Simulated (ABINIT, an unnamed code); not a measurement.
# CaO (P6_3/mmc): G0W0 with ABINIT, start to end

How does a plane-wave GW calculation on CaO (P6_3/mmc) run from the first input to the gap?

Calculated with ABINIT 10.8.3; LDA and many-body steps on it, plane waves.

## 1. Starting point

It takes space group P6_3/mmc (No. 194, hexagonal). The conventional cell has a = 3.992 Å, b = 3.992 Å, c = 4.785 Å, α = 90.00°, β = 90.00°, γ = 120.00°. Nearest to Ca lie 5 O at 2.30 to 2.39 Å. O has 5 Ca at 2.30 to 2.39 Å nearest. Farther neighbours and most contacts between anions are not listed.

The cell and positions are those that the Materials Project relaxed with its own functionals (PBE, PBE+U or r2SCAN), kept fixed. This is not the form that CaO usually takes at ambient conditions.

## 2. Ground state

This step: ABINIT 10.8.3; DFT, LDA, plane waves, norm-conserving pseudopotentials.

The ground-state density comes first.

Input file run.abi:

```
acell 3*1.0 Angstrom
rprim 
  3.991975824494 -0.000000000024 0.000000000000
  -1.995987912227 3.457152475317 0.000000000000
  0.000000000000 0.000000000000 4.784840010000
ntypat 2
znucl 20 8
natom 4
typat 1 1 2 2
xred 
  0.333333333333 0.666666666667 0.750000000000
  0.666666666667 0.333333333333 0.250000000000
  0.333333333333 0.666666666667 0.250000000000
  0.666666666667 0.333333333333 0.750000000000
pp_dirpath "pseudos"
pseudos "Ca.upf, O.upf"
ecut 36
ngkpt 6 6 4
nshiftk 1
shiftk 0 0 0
kptopt 1
chksymbreak 0
nband 22
occopt 1
tolvrs 1e-10
nstep 60
prtwf 0
optforces 0
optstress 0
indata_prefix "in"
outdata_prefix "out"
tmpdata_prefix "tmp"
```

On the command line:

```
> OMP_NUM_THREADS=1 mpirun -n 4 abinit run.abi > log
```

Numbers of over 12 decimals in the logs are rounded to 6 here.

Output:

```text
.Version 10.8.3 of ABINIT. v10.8.2 released Aug 2026.

 Symmetries : space group P6_3/m m c (#194); Bravais hP (primitive hexag.)
================================================================================
 Values of the parameters that define the memory need of the present run
     intxc =       0    ionmov =       0      iscf =       7    lmnmax =       6
     lnmax =       6     mgfft =      50  mpssoang =       3    mqgrid =    3001
     natom =       4  nloc_mem =       1    nspden =       1   nspinor =       1
    nsppol =       1      nsym =      24    n1xccc =    2501    ntypat =       2
    occopt =       1   xclevel =       1
-    mband =          22        mffmem =           1         mkmem =           6
       mpw =        4632          nfft =      101250          nkpt =          21
================================================================================
  Rough estimation (10% accuracy) of disk space for files :
================================================================================

--------------------------------------------------------------------------------
------------- Echo of variables that govern the present computation ------------
--------------------------------------------------------------------------------
 -outvars: echo values of preprocessed input variables --------
            acell      1.8897261259E+00  1.8897261259E+00  1.8897261259E+00 Bohr

      chksymbreak           0
             ecut      3.60000000E+01 Hartree
-          fftalg         312

              ixc       -1012
              kpt      0.00000000E+00  0.00000000E+00  0.00000000E+00
                       1.66666667E-01  0.00000000E+00  0.00000000E+00
                       3.33333333E-01  0.00000000E+00  0.00000000E+00
                       5.00000000E-01  0.00000000E+00  0.00000000E+00
                       1.66666667E-01  1.66666667E-01  0.00000000E+00
                       3.33333333E-01  1.66666667E-01  0.00000000E+00
                       3.33333333E-01  3.33333333E-01  0.00000000E+00
                       0.00000000E+00  0.00000000E+00  2.50000000E-01
                       1.66666667E-01  0.00000000E+00  2.50000000E-01
   [... 10 further rows ...]
                       3.33333333E-01  1.66666667E-01  5.00000000E-01
                       3.33333333E-01  3.33333333E-01  5.00000000E-01
         kptrlatt        6    0    0      0    6    0      0    0    4
          kptrlen      3.61681487E+01
P           mkmem           6
            natom           4
            nband          22
            ngfft          45      45      50
             nkpt          21
            nstep          60
             nsym          24
           ntypat           2
              occ      2.000000  2.000000  2.000000  2.000000  2.000000  2.000000
                       2.000000  2.000000  2.000000  2.000000  2.000000  2.000000
                       2.000000  2.000000  2.000000  2.000000  0.000000  0.000000
                       0.000000  0.000000  0.000000  0.000000
        optforces           0
        optstress           0
            prtwf           0
            rprim      3.9919758245E+00 -2.4000000000E-11  0.0000000000E+00
[...]
spgroup         194

           tolvrs      1.00000000E-10

             xred      3.3333333333E-01  6.6666666667E-01  7.5000000000E-01
[...]
znucl       20.00000    8.00000

================================================================================

 chkinp: Checking input parameters for consistency.

================================================================================
== DATASET  1 ==================================================================
-   mpi_nproc: 4, omp_nthreads: 1 (-1 if OMP is not activated)

--- !DatasetInfo
iteration_state: {dtset: 1, }
dimensions: {natom: 4, nkpt: 21, mband: 22, nsppol: 1, nspinor: 1, nspden: 1, mpw: 4632, }
cutoff_energies: {ecut:  36.0, pawecutdg:  -1.0, }
electrons: {nelect:   3.20000000E+01, charge:   0.00000000E+00, occopt:   1.00000000E+00, tsmear:   1.00000000E-02, }

 Real(R)+Recip(G) space primitive vectors, cartesian coordinates (Bohr,Bohr^-1):
 R(1)=  7.5437410  0.0000000  0.0000000  G(1)=  0.1325602  0.0765337  0.0000000
 R(2)= -3.7718705  6.5330714  0.0000000  G(2)=  0.0000000  0.1530674  0.0000000
 R(3)=  0.0000000  0.0000000  9.0420372  G(3)=  0.0000000  0.0000000  0.1105945
 Unit cell volume ucvol=  4.4562594E+02 bohr^3
 Angles (23,13,12)=  9.00000000E+01  9.00000000E+01  1.20000000E+02 degrees

 getcut: wavevector=  0.0000  0.0000  0.0000  ngfft=  45  45  50
         ecut(hartree)=     36.000   => boxcut(ratio)=   2.04733

--- Pseudopotential description ------------------------------------------------
- Ca Generated using ONCVPSP code by D. R. Hamann
- 20.00000  10.00000  180309                  znucl, zion, pspdat
12 -1012 2 -1 1724                            pspcod,pspxc,lmax,lloc,mmax
     nproj     2     2     2
  pspatm : epsatm=   12.51424511
         --- l  ekb(1:nproj) -->
[...]
pspatm: atomic psp has been read  and splines computed

- O Generated using ONCVPSP code by D. R. Hamann
-  8.00000   6.00000  201201                  znucl, zion, pspdat
12 -1012 2 -1 926                             pspcod,pspxc,lmax,lloc,mmax
     nproj     2     2     1
  pspatm : epsatm=    6.27558587
         --- l  ekb(1:nproj) -->
[...]
2   -1.033686
 pspatm: atomic psp has been read  and splines computed

   1.20254918E+03                                ecore*ucvol(ha*bohr**3)
--------------------------------------------------------------------------------

_setup2: Arith. and geom. avg. npw (full set) are    4596.507    4596.494

================================================================================

--- !BeginCycle
iteration_state: {dtset: 1, }
solver: {iscf: 7, nstep: 60, nline: 4, wfoptalg: 0, }
tolerances: {tolvrs: 1.00E-10, }

     iter   Etot(hartree)      deltaE(h)  residm     vres2
 ETOT  1  -110.24515123411    -1.102E+02 8.268E-02 1.416E+03
 ETOT  2  -109.69102037968     5.541E-01 3.968E-02 3.282E+03
 ETOT  3  -110.62541608174    -9.344E-01 9.643E-03 8.857E+01
 ETOT  4  -110.64715296805    -2.174E-02 5.240E-03 1.648E+00
 ETOT  5  -110.64730940241    -1.564E-04 1.720E-03 2.132E-01
 ETOT  6  -110.64732300400    -1.360E-05 3.033E-03 7.156E-02
 ETOT  7  -110.64734378125    -2.078E-05 7.010E-04 7.167E-05
 ETOT  8  -110.64734384403    -6.279E-08 1.355E-03 2.965E-05
 ETOT  9  -110.64734385163    -7.601E-09 6.352E-04 6.789E-06
 ETOT 10  -110.64734385316    -1.530E-09 7.181E-04 1.090E-07
 ETOT 11  -110.64734385319    -2.346E-11 5.394E-04 5.207E-09
 ETOT 12  -110.64734385319     1.435E-12 5.548E-04 4.360E-11

 At SCF step   12       vres2   =  4.36E-11 < tolvrs=  1.00E-10 =>converged.

--- !ResultsGS
iteration_state: {dtset: 1, }
comment   : Summary of ground state results
lattice_vectors:
- [  7.5437410,  -0.0000000,   0.0000000, ]
- [ -3.7718705,   6.5330714,   0.0000000, ]
- [  0.0000000,   0.0000000,   9.0420372, ]
lattice_lengths: [   7.54374,    7.54374,    9.04204, ]
lattice_angles: [ 90.000,  90.000, 120.000, ] # degrees, (23, 13, 12)
lattice_volume:   4.4562594E+02
convergence: {deltae:  1.435E-12, res2:  4.360E-11, residm:  5.548E-04, diffor:  0.000E+00, }
etotal    :  -1.10647344E+02
entropy   :   0.00000000E+00
fermie    :   1.17919067E-01
cartesian_stress_tensor: null
pressure_GPa: null
xred      :
- [  3.3333E-01,   6.6667E-01,   7.5000E-01, Ca]
- [  6.6667E-01,   3.3333E-01,   2.5000E-01, Ca]
- [  3.3333E-01,   6.6667E-01,   2.5000E-01,  O]
- [  6.6667E-01,   3.3333E-01,   7.5000E-01,  O]
cartesian_forces: null
force_length_stats: {min: null, max: null, mean: null, }

 Integrated electronic density in atomic spheres:
 ------------------------------------------------
 Atom  Sphere_radius  Integrated_density
[...]
4        2.00000          6.12600950
================================================================================

 ----iterations are completed or convergence reached----

 Mean square residual over all n,k,spin=   66.084E-07; max=  55.477E-05
 reduced coordinates (array xred) for    4 atoms
       0.333333333333      0.666666666667      0.750000000000
       0.666666666667      0.333333333333      0.250000000000
       0.333333333333      0.666666666667      0.250000000000
       0.666666666667      0.333333333333      0.750000000000
 rms dE/dt=  0.0000E+00; max dE/dt=  0.0000E+00; dE/dt below (all hartree)
    1       0.000000000000      0.000000000000      0.000000000000
    2       0.000000000000      0.000000000000      0.000000000000
    3       0.000000000000      0.000000000000      0.000000000000
    4       0.000000000000      0.000000000000      0.000000000000

 cartesian coordinates (angstrom) at end:
    1      1.333e-11     2.304768     3.588630
    2      1.995988     1.152384     1.196210
    3      1.333e-11     2.304768     1.196210
    4      1.995988     1.152384     3.588630
 length scales=  1.889726125908  1.889726125908  1.889726125908 bohr
              =  1.000000000000  1.000000000000  1.000000000000 angstroms
 prteigrs : about to open file out_EIG
 Fermi (or HOMO) energy (hartree) =   0.11792   Average Vxc (hartree)=  -0.36889
 Eigenvalues (hartree) for nkpt=  21  k points:
 kpt#   1, nband= 22, wtk=  0.00694, kpt=  0.0000  0.0000  0.0000 (reduced coord)
  -1.24828   -1.24318   -0.57186   -0.56237   -0.56237   -0.55481   -0.55481   -0.54976
  -0.43535   -0.42828    0.07369    0.07369    0.07526    0.07526    0.07742    0.11792
   0.22900    0.33928    0.33928    0.39865    0.39996    0.42659
 prteigrs : prtvol=0 or 1, do not print more k-points.

--- !EnergyTerms
iteration_state     : {dtset: 1, }
comment             : Components of total free energy in Hartree
kinetic             :  4.87578942484868E+01
hartree             :  2.66010262668600E+01
xc                  : -2.29131823169142E+01
Ewald energy        : -7.46763748494896E+01
psp_core            :  2.69856192135468E+00
local_psp           : -9.21173558015873E+01
non_local_psp       :  1.00208667810353E+00
total_energy        : -1.10647343853186E+02
total_energy_eV     : -3.01086761068091E+03
band_energy         : -1.24869675651323E+01

== END DATASET(S) ==============================================================
================================================================================

 -outvars: echo values of variables after computation  --------
           etotal     -1.1064734385E+02
            nband          22
             nkpt          21
          spgroup         194
 [... the other variables as echoed above ...]

 Calculation completed.
```

Wall time 29 s (4 MPI ranks of Arm Neoverse V2, shared host); peak memory 0.34 GiB; 1.9 min of CPU time.

Numbers from this step:

```yaml
total_energy: -3010.8676 eV
gap: 3.023 eV
k_of_the_valence_top: 0, 0, 0
k_of_the_conduction_bottom: 0, 0, 0
least_direct_gap: 3.023 eV
```

The gap is direct, at Γ.

## 3. Empty states on the mesh, 3×3×2 mesh, 131 bands

The sums over transitions need many empty states on a uniform mesh; this step solves for them.

run.abi, as its differences from that of step 2:

```diff
@@ -17,3 +17,3 @@
 ecut 36
-ngkpt 6 6 4
+ngkpt 3 3 2
 nshiftk 1
@@ -22,9 +22,10 @@
 chksymbreak 0
-nband 22
+irdden 1
+istwfk *1
+nband 131
+prtvol 0
+optdriver 6
+gwr_task "HDIAGO"
+paral_kgb 0
 occopt 1
-tolvrs 1e-10
-nstep 60
-prtwf 0
-optforces 0
-optstress 0
 indata_prefix "in"
```

Output:

```text
[banner, memory and clock lines left out]
.Version 10.8.3 of ABINIT. v10.8.2 released Aug 2026.

 Symmetries : space group P6_3/m m c (#194); Bravais hP (primitive hexag.)
[... echo of the input left out ...]
== DATASET  1 ==================================================================
-   mpi_nproc: 4, omp_nthreads: 1 (-1 if OMP is not activated)

--- !DatasetInfo
iteration_state: {dtset: 1, }
dimensions: {natom: 4, nkpt: 6, mband: 131, nsppol: 1, nspinor: 1, nspden: 1, mpw: 4632, }
cutoff_energies: {ecut:  36.0, pawecutdg:  -1.0, }
electrons: {nelect:   3.20000000E+01, charge:   0.00000000E+00, occopt:   1.00000000E+00, tsmear:   1.00000000E-02, }

.Using double precision arithmetic; gwpc =  8

- Reading GS density from: in_DEN

--- Pseudopotential description ------------------------------------------------
- Ca Generated using ONCVPSP code by D. R. Hamann
- 20.00000  10.00000  180309                  znucl, zion, pspdat
12 -1012 2 -1 1724                            pspcod,pspxc,lmax,lloc,mmax
     nproj     2     2     2
  pspatm : epsatm=   12.51424511
         --- l  ekb(1:nproj) -->
             0   10.026170    0.975458
             1    2.942990    0.445396
             2   -3.490458   -1.115963
 pspatm: atomic psp has been read  and splines computed

- O Generated using ONCVPSP code by D. R. Hamann
-  8.00000   6.00000  201201                  znucl, zion, pspdat
12 -1012 2 -1 926                             pspcod,pspxc,lmax,lloc,mmax
     nproj     2     2     1
  pspatm : epsatm=    6.27558587
         --- l  ekb(1:nproj) -->
             0    6.026028    0.816167
             1   -4.798959   -1.172522
             2   -1.033686
 pspatm: atomic psp has been read  and splines computed

   1.20254918E+03                                ecore*ucvol(ha*bohr**3)

 Total charge density [el/Bohr^3]
)     Maximum=    9.2191E-01  at reduced coord.    0.6889    0.3556    0.8000
)     Minimum=    1.8133E-03  at reduced coord.    0.0000    0.0000    0.0000
   Integrated=    3.2000E+01

 === KS gaps after direct diagonalization ===
 Direct band gap semiconductor
 Fundamental gap:     3.023 (eV)
   VBM:     3.209 (eV) at k: [ 0.0000E+00,  0.0000E+00,  0.0000E+00]
   CBM:     6.231 (eV) at k: [ 0.0000E+00,  0.0000E+00,  0.0000E+00]
 Direct gap:         3.023 (eV) at k: [ 0.0000E+00,  0.0000E+00,  0.0000E+00]

== END DATASET(S) ==============================================================

 -outvars: echo values of variables after computation  --------
           etotal      0.0000000000E+00
            nband         131
             nkpt           6
          spgroup         194
 [... the other variables as echoed above ...]

 Calculation completed.
```

The job ended after 2.3 min (4 MPI ranks; peak memory 4.8 GiB).

Numbers from this step:

- gap: 3.023 eV
- k of the valence top: 0, 0, 0
- k of the conduction bottom: 0, 0, 0
- least direct gap: 3.023 eV
- k points computed: 6
- lowest point of the top converged band, above the valence top: 69.7005 eV

On this mesh the gap is 3.023 eV.

## 4. Screening, 3×3×2 mesh, 123 bands, screening to 176.9 eV

The RPA dielectric matrix is built and inverted for each q.

This step: RPA screening on LDA, plane waves, norm-conserving pseudopotentials.

run.abi, as its differences from that of step 3:

```diff
@@ -22,10 +22,11 @@
 chksymbreak 0
-irdden 1
 istwfk *1
-nband 131
-prtvol 0
-optdriver 6
-gwr_task "HDIAGO"
-paral_kgb 0
 occopt 1
+irdwfk 1
+optdriver 3
+nband 123
+ecuteps 6.5
+inclvkb 2
+awtr 1
+symchi 1
 indata_prefix "in"
```

Output:

```text
.Version 10.8.3 of ABINIT. v10.8.2 released Aug 2026.

 Symmetries : space group P6_3/m m c (#194); Bravais hP (primitive hexag.)
[... echo of the input left out ...]
== DATASET  1 ==================================================================
-   mpi_nproc: 4, omp_nthreads: 1 (-1 if OMP is not activated)

--- !DatasetInfo
iteration_state: {dtset: 1, }
dimensions: {natom: 4, nkpt: 6, mband: 123, nsppol: 1, nspinor: 1, nspden: 1, mpw: 4632, }
cutoff_energies: {ecut:  36.0, pawecutdg:  -1.0, }
electrons: {nelect:   3.20000000E+01, charge:   0.00000000E+00, occopt:   1.00000000E+00, tsmear:   1.00000000E-02, }

 SCREENING: Calculation of the susceptibility and dielectric matrices

 Based on a program developped by R.W. Godby, V. Olevano, G. Onida, and L. Reining.
 Incorporated in ABINIT by V. Olevano, G.-M. Rignanese, and M. Torrent.
.Using double precision arithmetic ; gwpc =  8

[... cell and pseudopotentials left out ...]
--------------------------------------------------------------------------------

 ==== K-mesh for the wavefunctions ====
 Number of points in the irreducible wedge :     6
[... list of points left out ...]
 Together with 24 symmetry operations and time-reversal symmetry
 yields    18 points in the full Brillouin Zone.

 ==== Q-mesh for the screening function ====
 Number of points in the irreducible wedge :     6
[... list of points left out ...]
 Together with 24 symmetry operations and time-reversal symmetry
 yields    18 points in the full Brillouin Zone.

 setmesh: FFT mesh size selected  =    25x   25x   36
          total number of points  =        22500

 vcoul_init : cutoff-mode = AUXILIARY_FUNCTION
 q-points for optical limit:   1
     1)      0.000010    0.000020    0.000030

- screening: taking advantage of time-reversal symmetry
- Maximum band index for partially occupied states nbvw = 16
- Remaining bands to be divided among processors   nbcw = 107
- Number of bands treated by each node ~26

 Number of electrons calculated from density =   32.0000; Expected =   32.0000
 average of density, n =  0.071809
 r_s =    1.4925
 omega_plasma =   25.8491 [eV]

 calculating chi0 at frequencies [eV] :
  1    0.000000E+00    0.000000E+00
  2    0.000000E+00    2.584910E+01

--------------------------------------------------------------------------------
  q-point number  1        q = ( 0.000000, 0.000000, 0.000000) [r.l.u.]
--------------------------------------------------------------------------------
[... chi0 elements left out ...]
 For q-point:  0.000010 0.000020 0.000030
  dielectric constant =   3.4532
  dielectric constant without local fields =   3.8563

  Average fulfillment of the sum rule on Im[epsilon] for q-point    1 :     61.93  [%]
[... wings left out ...]
  q-point number  2        q = ( 0.333333, 0.000000, 0.000000) [r.l.u.]
--------------------------------------------------------------------------------
[... chi0 elements left out ...]
  Average fulfillment of the sum rule on Im[epsilon] for q-point    2 :     68.56  [%]

 [... 4 further q-points ...]
```

Run time: 22 s. Hardware: 4 MPI ranks; peak memory 0.79 GiB.

Numbers from this step:

| Item | Value |
| --- | --- |
| ε∞ with local fields, on this mesh, along the program's q direction | 3.453 |
| the same without local fields | 3.856 |
| plasma frequency | 25.85 eV |
| plane waves in the screening matrix | 365 |

Local fields lower ε∞ by 10 %. On a Γ-centred mesh this coarse the value itself is usually too large, while a short band sum pulls it down.

[end of part 1 of 2]

[Paths, hosts, dates, memory and timing lines, banners, echoed tables and standing remarks are left out of the program output.]

[Logs are printed without paths, hosts, clocks, repeated set-up lines and the standing remarks that a program may print on its own settings, such as how far it seeks lower states.]

[Runs of the session that timed out or met a known fault of the program may be left out.]

[Hosts, paths, dates, database ids (printed as entryN), source tags and the programs' standing remarks are cut or masked in the printed files.]

[G0W0 gaps are taken among the corrected bands and points alone; a level outside them can change the order at an edge.]

[Where the unnamed code stands beside ABINIT at settings called matched, ABINIT's density can come from a denser mesh and the files from another edition; pairs whose starting gaps differed by over 0.03 eV were left out, so agreement reads better than it is.]
